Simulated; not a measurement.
# Br_F in YF3 (Pnma), charge 0, part 2 of 2

Aim: the structure, spin and electronic states of Br_F in YF3 (Pnma) with charge 0. The model is a cell of 64 host atoms with 1 F taken out and 1 Br put in.

Plane-wave PAW DFT, LDA; relaxation and single points of a defect supercell.

So far: Starting point; Geometry, LDA.

### 3. Single point on the relaxed structure

Level of this step: plane-wave PAW DFT, LDA; single point of a neutral defect supercell on the structure relaxed with LDA.

This run also reports how far each state near the gap is spread.

The input, q0.point/input.yaml:

```yaml
crystal:
  checkpoint: "../q0.relax.run"
  host: checkpoint
basis:
  ecutwfc: 420
  xc_grid: 2
hamiltonian:
  xc: lda
kpoints:
  mp_grid: { grid: [1, 1, 1], shift: [0.25, 0.25, 0.25] }
scf:
  occupations: { method: fixed }
  max_iter: 60
output:
  forces: true
  eigenvalues: true
  charged_corrections:
    epsilon: [2.84, 2.78, 2.71]
    static_epsilon: [9.26, 9.05, 12.51]
    defect_position: [0.614242, 0.448697, 0.690678]
  eigenstates: { localisation: true }
  populations: true
  band_densities: [{ bands: [v1, v1] }, { bands: [c1, c1] }]
  write_density: true
  write_potential: true
  volumetric_format: npy
checkpoint:
  write: "../q0.point.run"
  compress: false
  write_wavefunctions: false
  write_every: 100000
```

Command:

```console
dft run input.yaml --threads 4 --pin off --max-ram 6594MiB --backend cpu --events-out ev --progress --plain --runs-dir out
```

Numbers of over 12 decimals in the logs are rounded to 6 here.

The log of the run:

```text
[...]
crystal.checkpoint: the structure is that of <dir>, a `relax` run, at its step 7: its result, under lda at a charge of 0 e; 64 atoms read, 0 with a starting moment; no density is read with it (checkpoint.read); crystal.structure_sha256 for this input is
[...]
Crystal: 64 atoms, lattice volume = 725.146 Å³
Basis set: ecut = 420 eV, 14155 PW (Γ), exchange–correlation on 128×128×120 points (8 copies of the dense FFT grid, shifted against one another)
Bands: 320, of which v1, the nominal top of the filled ones, is band 256 counted from 1 (255 counted from 0)
Symmetry: 1 space group operations
[...]
k-points: 1
[...]
SCF iter   1: F=—  HF=-100064.149564 eV  |F-HF|=—  |Δ(HF+E_count)|=         —  Δρ=2.26e-2  dr2=2.55e0  ethr=1.77e-3  ⟨swp⟩=5.0  Hψ=962  notcnv=0  defer=60
[...]
SCF iter   9: F=-100063.409034 eV  HF=-100063.409034 eV  |F-HF|=1.25e-9  |Δ(HF+E_count)|=   1.33e-8  Δρ=1.02e-6  dr2=6.28e-9  ethr=1.95e-11  ⟨swp⟩=17.0  Hψ=2490  notcnv=0
SCF 1 converged in 9 iterations: F = -100063.409034 eV  dr2 = 6.28e-9
[...]
SCF converged after 9 iterations
Free energy (F): -100063.409034 eV
[...]
Internal energy: -100063.409034 eV  (E = F + TS)
E sigma→0 (E₀):  -100063.409034 eV
Fermi energy:    7.586143 eV
[...]
--- Forces (eV/Å), atoms counted from 1 ---
  atom   1  Y     -0.00238620     0.00235136    -0.00118747
  atom   2  Y      0.00173311    -0.00197969    -0.00177047
  [... 19 atoms left out ...]
  atom  22  F     -0.00125358    -0.00076661     0.00406709
  [... 5 atoms left out ...]
  atom  28  F     -0.00071936     0.00094736     0.00037968
  [... 7 atoms left out ...]
  atom  36  Y     -0.00402082     0.00267310     0.00048225
  atom  37  Y      0.00406002    -0.00536012    -0.00029238
  [... 2 atoms left out ...]
  atom  40  Y     -0.00272074    -0.00016748    -0.00307310
  [... 1 atom left out ...]
  atom  42  F      0.00061131    -0.00247128    -0.00149869
  [... 4 atoms left out ...]
  atom  47  F      0.00209409     0.00093601    -0.00024250
  [... 3 atoms left out ...]
  atom  51  F     -0.00050931     0.00050650     0.00101479
  [... 6 atoms left out ...]
  atom  58  Br     0.00505776     0.00615310    -0.00245526
  [... 1 atom left out ...]
  atom  60  F     -0.00183697     0.00141785     0.00150599
  [... 4 atoms left out ...]
  max |Σ_I F_I| component: 4.75e-6 eV/Å
--- Band table (eV) ---
[...]
--- Löwdin populations: 64 sites ---
  site symbol       q [e]
     0      Y      9.6856
     1      Y      9.6817
  [... 19 atoms left out ...]
    21      F      7.4134
  [... 5 atoms left out ...]
    27      F      7.4064
  [... 7 atoms left out ...]
    35      Y      9.7826
    36      Y      9.8425
  [... 2 atoms left out ...]
    39      Y      9.8162
  [... 1 atom left out ...]
    41      F      7.4284
  [... 4 atoms left out ...]
    46      F      7.4270
  [... 3 atoms left out ...]
    50      F      7.4420
  [... 6 atoms left out ...]
    57     Br      6.8396
  [... 1 atom left out ...]
    59      F      7.4282
  [... 4 atoms left out ...]
  spilling = 0.002798 (of n_electrons = 512.000000)
--- Band densities, each state counted as filled ---
  window                                       electrons  max residual (eV)  cut levels
  bands: [v1, v1]                               2.000000             2.8e-9           0
  bands: [c1, c1]                               2.000000             4.0e-4           0
```

It took 20 s on 4 threads of Arm Neoverse V1, shared host; peak memory 1.4 GiB.

The column dr2 measures how far the density is from self-consistency, as an energy; F and HF (Harris–Foulkes) agree once it is small.

States next to the filling edge at the first k-point, on the run's own zero (eigenstates.tsv). The participation number counts the atoms that a state is spread over, of 64; bands count from 0.

| spin | band | energy (eV) | occupation | participation | largest share on | share |
| --- | --- | --- | --- | --- | --- | --- |
| both | 250 | 6.032 | 2.00 | 21.5 | F52 | 0.09 |
| both | 251 | 6.117 | 2.00 | 9.2 | F29 | 0.23 |
| both | 252 | 6.148 | 2.00 | 6.9 | F14 | 0.25 |
| both | 253 | 7.105 | 2.00 | 3.7 | Br58 | 0.50 |
| both | 254 | 7.428 | 2.00 | 2.9 | Br58 | 0.57 |
| both | 255 | 7.586 | 2.00 | 3.0 | Br58 | 0.54 |
| both | 256 | 13.687 | 0.00 | 4.4 | Y40 | 0.46 |
| both | 257 | 14.096 | 0.00 | 16.4 | Y36 | 0.18 |
| both | 258 | 14.172 | 0.00 | 22.3 | Y40 | 0.11 |
| both | 259 | 14.246 | 0.00 | 13.7 | Y36 | 0.21 |
| both | 260 | 14.343 | 0.00 | 21.0 | Y1 | 0.14 |

Under LDA at one point at (¼, ¼, ¼), the highest filled state is spread over 3 of 64 atoms, and the lowest empty one, 6.10 eV above it, is spread over 4 of 64 atoms.

Löwdin populations of the atoms near the centre, and their excess over far atoms of the same element, which can also hold differences between inequivalent host sites (the log counts sites from 0):

| atom | distance from the centre (Å) | electrons | excess |
| --- | --- | --- | --- |
| Br58 | 0.54 | 6.840 | - |
| Y36 | 2.37 | 9.783 | 0.078 |
| F47 | 2.47 | 7.427 | 0.019 |
| Y37 | 2.53 | 9.843 | 0.138 |
| F22 | 2.56 | 7.413 | 0.005 |
| Y40 | 2.61 | 9.816 | 0.112 |
| F28 | 2.62 | 7.406 | -0.001 |
| F42 | 2.66 | 7.428 | 0.020 |

Smooth density of the highest filled band in the ab plane at fractional z = 0.692, through the centre, with atoms of Y and F and Br within 0.45 Å of it.

Ten steps, logarithmic in the rise over the least value, from '0' (-0.01 Å⁻³) to '9' (0.41 Å⁻³), each cell a mean:
```
22222222222222222222222222
22222222222222222222222222
22222222222222222222222222
22222222222222222222222222
22222222222222322222222222
22222222222223322222222222
22222222222222222222222222
22222222222222332222232222
22222222222222222222232222
22222222222223444322222222
22222222222224566532222222
22222222222235788742222222
22222222222235899833322222
22222222222235799625432222
22222222222235676067532222
22222222222223443466422221
22222222222222222454322222
22222222222222222233222222
22222222222222222222222222
22222222222222223222222222
22222222222222233222222222
22222222222222243222222222
22222222222222222222222222
22222222222222222222222222
```
Columns run along a (9.2 Å), rows up along b (9.2 Å). Atoms in or near the plane, at fractional coordinates: Y at (0.05, 0.19), Y at (0.56, 0.70), F at (0.29, 0.13), F at (0.81, 0.65), F at (0.12, 0.64), F at (0.61, 0.13), F at (0.11, 0.95), Br at (0.66, 0.42).

Smooth density of the lowest empty band in the ab plane at fractional z = 0.692, through the centre, with atoms of Y and F and Br within 0.45 Å of it.

Values in Å⁻³, 13 rows by 16 columns, each cell a mean:
```
0.000 0.000 0.000 0.000 0.000 0.000 0.000 0.000 0.000 0.000 0.000 0.000 0.000 0.000 0.000 0.000
0.000 0.000 0.000 0.000 0.000 0.000 0.000 0.000 0.000 0.000 0.000 0.000 0.000 0.000 0.000 0.000
0.000 0.000 0.000 0.000 0.000 0.000 0.000 0.001 0.001 0.001 0.000 0.001 0.001 0.001 0.001 0.000
0.000 0.000 0.000 0.000 0.000 0.000 0.000 0.002 0.002 0.001 0.001 0.001 0.003 0.001 0.000 0.000
0.000 0.001 0.001 0.000 0.000 0.000 0.000 0.000 0.001 0.003 0.001 0.000 0.005 0.016 0.001 0.000
0.001 0.000 0.000 0.000 0.000 0.000 0.000 0.000 0.001 0.001 0.001 0.000 0.002 0.005 0.005 0.003
0.001 0.000 0.000 0.000 0.000 0.000 0.000 0.002 0.004 0.002 0.001 0.004 0.023 0.041 0.029 0.009
0.000 0.000 0.000 0.000 0.000 0.001 0.001 0.008 0.011 0.005 0.001 0.005 0.033 0.054 0.035 0.008
0.000 0.002 0.001 0.000 0.001 0.003 0.002 0.009 0.011 0.003 0.003 0.002 0.007 0.017 0.012 0.003
0.001 0.003 0.001 0.000 0.000 0.002 0.003 0.002 0.002 0.001 0.001 0.001 0.000 0.001 0.002 0.001
0.001 0.001 0.000 0.000 0.001 0.000 0.001 0.001 0.000 0.001 0.001 0.000 0.000 0.000 0.000 0.000
0.002 0.000 0.000 0.000 0.001 0.000 0.000 0.000 0.000 0.001 0.000 0.000 0.000 0.000 0.000 0.001
0.000 0.000 0.000 0.000 0.000 0.000 0.000 0.000 0.000 0.000 0.000 0.000 0.000 0.000 0.000 0.000
```
Columns run along a (9.2 Å), rows up along b (9.2 Å). Atoms in or near the plane, at fractional coordinates: Y at (0.05, 0.19), Y at (0.56, 0.70), F at (0.29, 0.13), F at (0.81, 0.65), F at (0.12, 0.64), F at (0.61, 0.13), F at (0.11, 0.95), Br at (0.66, 0.42).

Valence density in the ab plane at fractional z = 0.692, through the centre, with atoms of Y and F and Br within 0.45 Å of it. It is the smooth field of the valence electrons, not physical close to the nuclei.

Ten steps, logarithmic in the rise over the least value, from '_' (0 e/Å³) to '@' (11 e/Å³), each cell a mean:
```
::**@@@@##==..........______________________........
::**@@@@%%==....::::::..................____........
::==****++::....::----::..........::::......::------
--::::--::..__..::----::::..::....::::::....--==++++
==::....________..::::::::--==--::..........--++**++
--::......________....::==******==::....::::--======
::--====--..____......::++######**--::--++**==--::::
::++%%%%**--..__......::==**####**==--++%%@@##==....
::**@@@@%%==..____......--++****++----**%%@@##==..__
..==##%%**--..__....::....::------::::==**##++--..__
__::--==--::____..::::......::::----::::----::..____
____......______....::......::--======--....________
__________________..........--==++++++==::..________
______........__..........::--++====++==--..________
........::::::....::::::..::--++++==++==--..........
........::::::....::----::::::====++==--::..........
------::..........--====--::..::------::..__......::
++****==::......::::--==--............______....::--
######**--::--====--::::....::----::..______....::++
######**==--**%%%%++::....::++####++::______....::++
**####++--==##@@@@##--....--**@@@@##--..____....::==
--====--::--**%%%%**::____::++%%%%**--..__..::::::::
..::----::::--====--..____..--++++--::____..::::::..
::==****==::........________........______..::::....
```
Columns run along a (9.2 Å), rows up along b (9.2 Å). Atoms in or near the plane, at fractional coordinates: Y at (0.05, 0.19), Y at (0.56, 0.70), F at (0.29, 0.13), F at (0.81, 0.65), F at (0.12, 0.64), F at (0.61, 0.13), F at (0.11, 0.95), Br at (0.66, 0.42).

### 4. Summary of results

| Quantity | Value |
| --- | --- |
| charge | 0 |
| total moment | none, the run has no spin polarisation |
| energy gained in the first finished relaxation of this state as set up | 5.23 eV, from the randomly displaced start |
| largest displacement from the ideal sites | 0.53 Å |
| neighbours of Br58 | F 2.57, Y 2.61, Y 2.62, F 2.62, F 2.66, Y 2.70, F 2.75 Å |
| move of Br58 off its site | 0.53 Å |
| highest filled state at the first k-point | spread over 3 of 64 atoms |
| lowest empty state at the first k-point | 6.10 eV above it, spread over 4 of 64 atoms |

At charge 0 the cell relaxes by 5.23 eV from its start (a figure that depends in part on that start) in its first finished relaxation; after the last one (LDA) atoms stand up to 0.53 Å from the ideal sites; at the first k-point the highest filled state is spread over 3 of 64 atoms and the lowest empty one lies 6.10 eV above it. place-levels (LDA) holds charge 0 at 0 μB, and puts (+1/0) at 1.46 eV and (0/−1) at 7.81 eV above the valence top, with a gap of 8.08 eV. The energy fell by 5.230 eV from the randomly displaced start; against the sites as typed, Br58 ends farthest off, by 0.53 Å, once the mean shift is taken out. What this leaves open: one k-point off the zone centre stands for the whole zone; the images are only 8.5 Å apart; LDA makes the gap too small and tends to spread out bound carriers.

[Logs are printed without paths, hosts, clocks, repeated set-up lines and the standing remarks that a program may print on its own settings, such as how far it seeks lower states.]

[Hosts, paths, dates, database ids (printed as entryN), source tags and the programs' standing remarks are cut or masked in the printed files.]

[A defect's name tells the site on which it was built; relaxed atoms can leave that site.]

[For some hosts the program warned that the k-mesh of the response run may be too coarse for force constants and the static dielectric constant; such warnings are not shown here.]
